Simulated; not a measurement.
**The substitutional impurity Se_P in InP (F-43m) at charge 0**

How does the lattice of InP (F-43m) respond to Se_P at charge 0, and which states lie at the filling edge? The model is a cell of 54 host atoms with 1 P taken out and 1 Se put in.

Calculated with an electronic-structure code; plane-wave PAW DFT, r2SCAN and HSE06; relaxation and single points of a defect supercell.

Report form: the programs' logs are mostly left out.

In doubt: the hybrid run may have settled on a false gap or state (step 4), so the values of those runs are not to be relied on.

### 1. The structure

The cell holds 54 atoms: 27 In, 26 P and 1 Se. Its edges and angles: a = 12.532 Å, b = 12.532 Å, c = 12.532 Å, α = 60.0°, β = 60.0°, γ = 60.0°. It derives from InP (space group F-43m). Nearest the centre at fractional (0.417, 0.417, 0.417): Se28 at 0.00 Å, In29 at 2.56 Å, In45 at 2.56 Å, In33 at 2.56 Å, In27 at 2.56 Å, P46 at 4.18 Å, P34 at 4.18 Å, P30 at 4.18 Å.

Coordinates:

```xyz
54
Lattice="0.0000 8.8613 8.8613 8.8613 0.0000 8.8613 8.8613 8.8613 0.0000" Properties=species:S:1:pos:R:3 pbc="T T T"
In    0.0000    0.0000    0.0000
P     1.4768    1.4768    1.4768
In    2.9537    2.9537    0.0000
P     4.4307    4.4307    1.4768
In    5.9076    5.9076    0.0000
P     7.3844    7.3844    1.4768
In    2.9537    0.0000    2.9537
P     4.4307    1.4768    4.4307
In    5.9075    2.9537    2.9537
P     7.3845    4.4307    4.4307
In    8.8613    5.9076    2.9537
P    10.3383    7.3844    4.4307
In    5.9076    0.0000    5.9076
P     7.3844    1.4768    7.3844
In    8.8613    2.9537    5.9076
P    10.3383    4.4307    7.3844
In   11.8152    5.9076    5.9076
P    13.2920    7.3844    7.3844
In    0.0000    2.9537    2.9537
P     1.4768    4.4307    4.4307
In    2.9537    5.9075    2.9537
P     4.4307    7.3845    4.4307
In    5.9076    8.8613    2.9537
P     7.3844   10.3383    4.4307
In    2.9537    2.9537    5.9075
P     4.4307    4.4307    7.3845
In    5.9075    5.9075    5.9075
Se    7.3845    7.3845    7.3845
In    8.8613    8.8613    5.9075
P    10.3383   10.3383    7.3845
In    5.9076    2.9537    8.8613
P     7.3844    4.4307   10.3383
In    8.8613    5.9075    8.8613
P    10.3383    7.3845   10.3383
In   11.8152    8.8613    8.8613
P    13.2920   10.3383   10.3383
In    0.0000    5.9076    5.9076
P     1.4768    7.3844    7.3844
In    2.9537    8.8613    5.9076
P     4.4307   10.3383    7.3844
In    5.9076   11.8152    5.9076
P     7.3844   13.2920    7.3844
In    2.9537    5.9076    8.8613
P     4.4307    7.3844   10.3383
In    5.9075    8.8613    8.8613
P     7.3845   10.3383   10.3383
In    8.8613   11.8152    8.8613
P    10.3383   13.2920   10.3383
In    5.9076    5.9076   11.8152
P     7.3844    7.3844   13.2920
In    8.8613    8.8613   11.8152
P    10.3383   10.3383   13.2920
In   11.8152   11.8152   11.8152
P    13.2920   13.2920   13.2920
```

Known beforehand: the electronic dielectric constant, 11.88, and the static one, 14.87, computed on the host (DFPT, PBEsol).

The cell's shortest repeat is 12.5 Å.

The total moment is held at 1 μB.

### 2. Relaxation, r2SCAN

Random displacements of about 0.05 Å break the site symmetry at the start, so that the relaxation can reach a distorted minimum if there is one. Forces are taken on a 2×2×2 shifted mesh. The electron count is odd, so at least one spin is unpaired; this run locks the moment at 1 μB.

q0_M1.relax/input.yaml

```yaml
crystal:
  lattice:
    - [0.0, 2.95377733, 2.95377733]
    - [2.95377733, 0.0, 2.95377733]
    - [2.95377733, 2.95377733, 0.0]
  atoms:
    - { symbol: In, position: [0.0, 0.0, 0.0] }
    - { symbol: P, position: [0.25, 0.25, 0.25] }
  supercell: [3, 3, 3]
  defects: [{ substitution: { at: 27, symbol: Se } }]
basis:
  ecutwfc: 500
  xc_grid: 2
hamiltonian:
  xc: r2scan
  pseudopotentials: { kind: paw, paw: { folder: soft_1 } }
kpoints:
  mp_grid: { grid: [2, 2, 2], shift: [0.5, 0.5, 0.5] }
magnetization:
  spin_polarized: true
  initial_magnetization: 1
  spin_locking: { lock_magnetization: hard }
scf:
  occupations: { method: fixed }
  max_iter: 100
output:
  forces: true
  charged_corrections:
    epsilon: 11.88
    static_epsilon: 14.87
    defect_position: [0.416667, 0.416667, 0.416667]
relax:
  f_tol: 0.02
  max_steps: 60
  random_displacement: { amplitude: 0.05, seed: 5613 }
checkpoint:
  write: "../q0_M1.relax.run"
  compress: false
  write_wavefunctions: true
  write_every: 100000
```

Launch:

```bash
dft run input.yaml --threads 32 --pin off --max-ram 84787MiB --backend cuda --events-out ev --progress --plain --runs-dir out --max-vram 78GiB
```

It took 17 s on 1 × NVIDIA GB200 with 32 threads of Arm Neoverse V2, shared host; peak memory 6.1 GiB.

Relaxation path:

```tsv
step	energy less that of the first step (eV)	largest force component (eV/Å)
1	0.0000	1.4276
2	-1.0047	0.1572
3	-1.0376	0.0097
4	-1.0376	0.0097
```

The atoms that moved most (Å, from the sites as typed, ahead of the random displacement, the mean shift of all atoms taken out):

```tsv
atom	dx	dy	dz	length
In29	0.087	0.087	-0.090	0.153
In45	-0.087	0.086	0.088	0.151
In33	0.087	-0.085	0.082	0.147
In27	-0.084	-0.084	-0.086	0.147
P16	0.015	-0.011	-0.014	0.023
P12	0.013	-0.014	-0.013	0.023
P24	-0.014	0.012	-0.014	0.023
P44	-0.012	-0.013	0.014	0.022
```

The largest force component ends at 0.0097 eV/Å, within the tolerance of 0.02 eV/Å. The energy fell by 1.04 eV, counted from the randomly displaced start.

Neighbours of Se28 at the end:

```tsv
atom	distance (Å)
In27	2.707
In33	2.707
In45	2.708
In29	2.708
P30	4.188
P40	4.190
P46	4.192
P24	4.192
P34	4.192
P22	4.194
P26	4.194
P12	4.195
P10	4.195
P32	4.195
P44	4.196
P16	4.198
```

### 3. Single point on the relaxed structure

This run also reports how far each state near the gap is spread, and the spin density at the nuclei.

q0_M1.semi/input.yaml

```yaml
crystal:
  checkpoint: "../q0_M1.relax.run"
  host: checkpoint
basis:
  ecutwfc: 500
  xc_grid: 2
hamiltonian:
  xc: r2scan
  pseudopotentials: { kind: paw, paw: { folder: soft_1 } }
kpoints:
  mp_grid: { grid: [2, 2, 2], shift: [0.5, 0.5, 0.5] }
magnetization:
  spin_polarized: true
  initial_magnetization: 1
  spin_locking: { lock_magnetization: hard }
scf:
  occupations: { method: fixed }
  max_iter: 100
output:
  forces: true
  charged_corrections:
    epsilon: 11.88
    static_epsilon: 14.87
    defect_position: [0.416667, 0.416667, 0.416667]
  eigenvalues: true
  eigenstates: { localisation: true }
  efg: {}
checkpoint:
  read: "../q0_M1.relax.run"
  write: "../q0_M1.semi.run"
  compress: false
  write_wavefunctions: false
  write_every: 100000
```

It took 8.8 s on 1 × NVIDIA GB200 with 32 threads; peak memory 3.6 GiB; 2.1 min of CPU time.

States next to the filling edge at the first k-point, on the run's own zero (eigenstates.tsv). The participation number counts the atoms that a state is spread over, of 54; bands count from 0.

```tsv
spin	band	energy (eV)	occupation	participation	largest share on	share
down	242	5.790	1.00	33.2	P48	0.07
down	243	5.826	1.00	36.6	P44	0.04
down	244	6.028	1.00	40.6	P2	0.04
down	245	6.029	1.00	40.6	P2	0.04
down	246	6.489	1.00	38.3	P42	0.04
down	247	6.489	1.00	38.2	P18	0.04
down	248	8.191	0.00	48.9	Se28	0.04
down	249	8.416	0.00	51.8	In27	0.03
down	250	8.664	0.00	48.6	In33	0.03
down	251	8.816	0.00	37.5	In27	0.06
down	252	8.953	0.00	48.2	P12	0.03
up	243	5.813	1.00	36.7	P44	0.04
up	244	6.016	1.00	40.7	P2	0.04
up	245	6.016	1.00	40.7	P2	0.04
up	246	6.477	1.00	38.1	P42	0.04
up	247	6.478	1.00	38.1	P18	0.04
up	248	8.136	1.00	43.4	Se28	0.05
up	249	8.380	0.00	51.0	In27	0.03
up	250	8.625	0.00	47.2	In37	0.03
up	251	8.768	0.00	36.5	In27	0.06
up	252	8.930	0.00	48.3	P12	0.03
up	253	8.930	0.00	48.6	P16	0.03
```

The largest moments in the atoms' spheres: Se28 0.03, In33 0.02, In45 0.02, In29 0.02, In27 0.02, P22 0.01 μB.

Contact couplings A = (2/3) μ0 ge μB gN μN ρs / (2S h), for each element's most abundant magnetic isotope:

```tsv
atom	isotope	distance from the centre (Å)	contact spin density (e/Å³)	A (MHz)
Se28	77Se	0.01	7.23	917.2
In33	115In	2.70	4.64	678.0
In45	115In	2.70	4.59	669.5
In29	115In	2.72	4.57	667.5
In27	115In	2.71	4.30	628.0
In25	115In	6.44	2.07	301.6
In21	115In	6.43	2.06	301.3
In9	115In	6.43	2.05	299.3
In3	115In	6.43	1.97	288.2
In19	115In	6.43	1.97	288.0
```

### 4. Single point on the relaxed structure, HSE06

Exact exchange opens the gap and lessens the self-interaction that spreads bound carriers; this run is a single point, since a relaxation would cost many times more. This run also reports how far each state near the gap is spread, and the spin density at the nuclei.

q0_M1.hybm/input.yaml, as its differences from q0_M1.semi/input.yaml of step 3:

```diff
@@ -4,6 +4,6 @@
 basis:
-  ecutwfc: 500
+  ecutwfc: 420
   xc_grid: 2
 hamiltonian:
-  xc: r2scan
+  xc: hse06
   pseudopotentials: { kind: paw, paw: { folder: soft_1 } }
@@ -28,4 +28,3 @@
 checkpoint:
-  read: "../q0_M1.relax.run"
-  write: "../q0_M1.semi.run"
+  write: "../q0_M1.hybm.run"
   compress: false
```

Elapsed: 57 s, on 1 × NVIDIA GB200 with 32 threads; peak memory 6.1 GiB; 6.4 min of CPU time.

Under HSE06 at a 2×2×2 shifted mesh the largest force component on this structure is 0.02 eV/Å.

The largest moments in the atoms' spheres: Se28 0.03, In33 0.02, In45 0.02, In29 0.02, In27 0.02, P22 0.01 μB.

Isotropic hyperfine couplings from the contact spin densities (Fermi contact term with core polarisation, no dipolar part), the largest:

```tsv
atom	isotope	distance from the centre (Å)	contact spin density (e/Å³)	A (MHz)
Se28	77Se	0.01	8.89	1127.6
In33	115In	2.70	4.53	660.7
In45	115In	2.70	4.47	652.3
In29	115In	2.72	4.45	649.2
In27	115In	2.71	4.15	605.4
```

From the caveats of place-levels on the HSE06 run of this state at a 2×2×2 shifted mesh, each cut to its opening words:

- charge 0 (1 μB): a band-filling correction moves a carrier to the host's band edge, which changes its energy by -0.796 eV
- charge 0 (1 μB): filled levels lie above empty ones at the fixed electron count
- charge 0 (1 μB): flagged: frontier gap under zero transfer term shift
- charge 0 (1 μB): flagged: stability check not made

### 5. What came out

| Property | Result |
| --- | --- |
| charge | 0 |
| total moment | 1.00 μB, locked in the input |
| energy gained in the first finished relaxation of this state as set up | 1.04 eV, from the randomly displaced start |
| largest displacement from the ideal sites (r2SCAN) | 0.15 Å |
| neighbours of Se28 (r2SCAN) | In 2.71, In 2.71, In 2.71, In 2.71, P 4.19, P 4.19, P 4.19, P 4.19, P 4.19, P 4.19, P 4.19, P 4.19, P 4.20, P 4.20 Å |
| move of Se28 off its site | 0.00 Å |
| states at the filling edge (r2SCAN, 2×2×2 shifted mesh) | highest filled above lowest empty |
| largest moment in an atom's sphere (r2SCAN, 2×2×2 shifted mesh) | 0.03 μB on Se28, 0.0 Å from the centre |
| states at the filling edge (HSE06, 2×2×2 shifted mesh) | highest filled above lowest empty |
| largest moment in an atom's sphere (HSE06, 2×2×2 shifted mesh) | 0.03 μB on Se28, 0.0 Å from the centre |

**Reading.** At charge 0 the cell relaxes by 1.04 eV from its start (a figure that depends in part on that start) in its first finished relaxation; after the last one (r2SCAN) atoms stand up to 0.15 Å from the ideal sites. place-levels (HSE06) holds charge 0 at 1 μB, and puts (+1/0) at 1.38 eV (with band filling) (no change of the lowest state) and (0/−1) at 1.35 eV (with band filling) (no change of the lowest state) above the valence top, with a gap of 1.34 eV. The energy fell by 1.038 eV from the randomly displaced start; against the sites as typed, In29 ends farthest off, by 0.15 Å, once the mean shift is taken out. Under r2SCAN at a 2×2×2 shifted mesh, the highest filled level lies above the lowest empty one, over k-points or spin channels, which fixed occupations don't describe. Under r2SCAN at a 2×2×2 shifted mesh, the place-levels run that reads this state adds a band-filling term of -0.81 eV, which it does where it finds carriers beyond a band edge of the host. Under r2SCAN the spin or a carrier reads as spread out; as far as it is, those hyperfine couplings shrink as the cell grows and aren't those of a centre alone. Under HSE06 at a 2×2×2 shifted mesh, the highest filled level lies above the lowest empty one, over k-points or spin channels, which fixed occupations don't describe. Under HSE06 at a 2×2×2 shifted mesh, the place-levels run that reads this state adds a band-filling term of -0.80 eV, which it does where it finds carriers beyond a band edge of the host. Under HSE06 the spin or a carrier reads as spread out; as far as it is, those hyperfine couplings shrink as the cell grows and aren't those of a centre alone. Limits (r2SCAN results): r2SCAN makes the gap too small and tends to spread out bound carriers; spin–orbit coupling, which can matter with heavy atoms, is left out.

[Logs are printed without paths, hosts, clocks, repeated set-up lines and the standing remarks that a program may print on its own settings, such as how far it seeks lower states.]

[Hosts, paths, dates, database ids (printed as entryN), source tags and the programs' standing remarks are cut or masked in the printed files.]

[A defect's name tells the site on which it was built; relaxed atoms can leave that site.]

[For some hosts the program warned that the k-mesh of the response run may be too coarse for force constants and the static dielectric constant; such warnings are not shown here.]
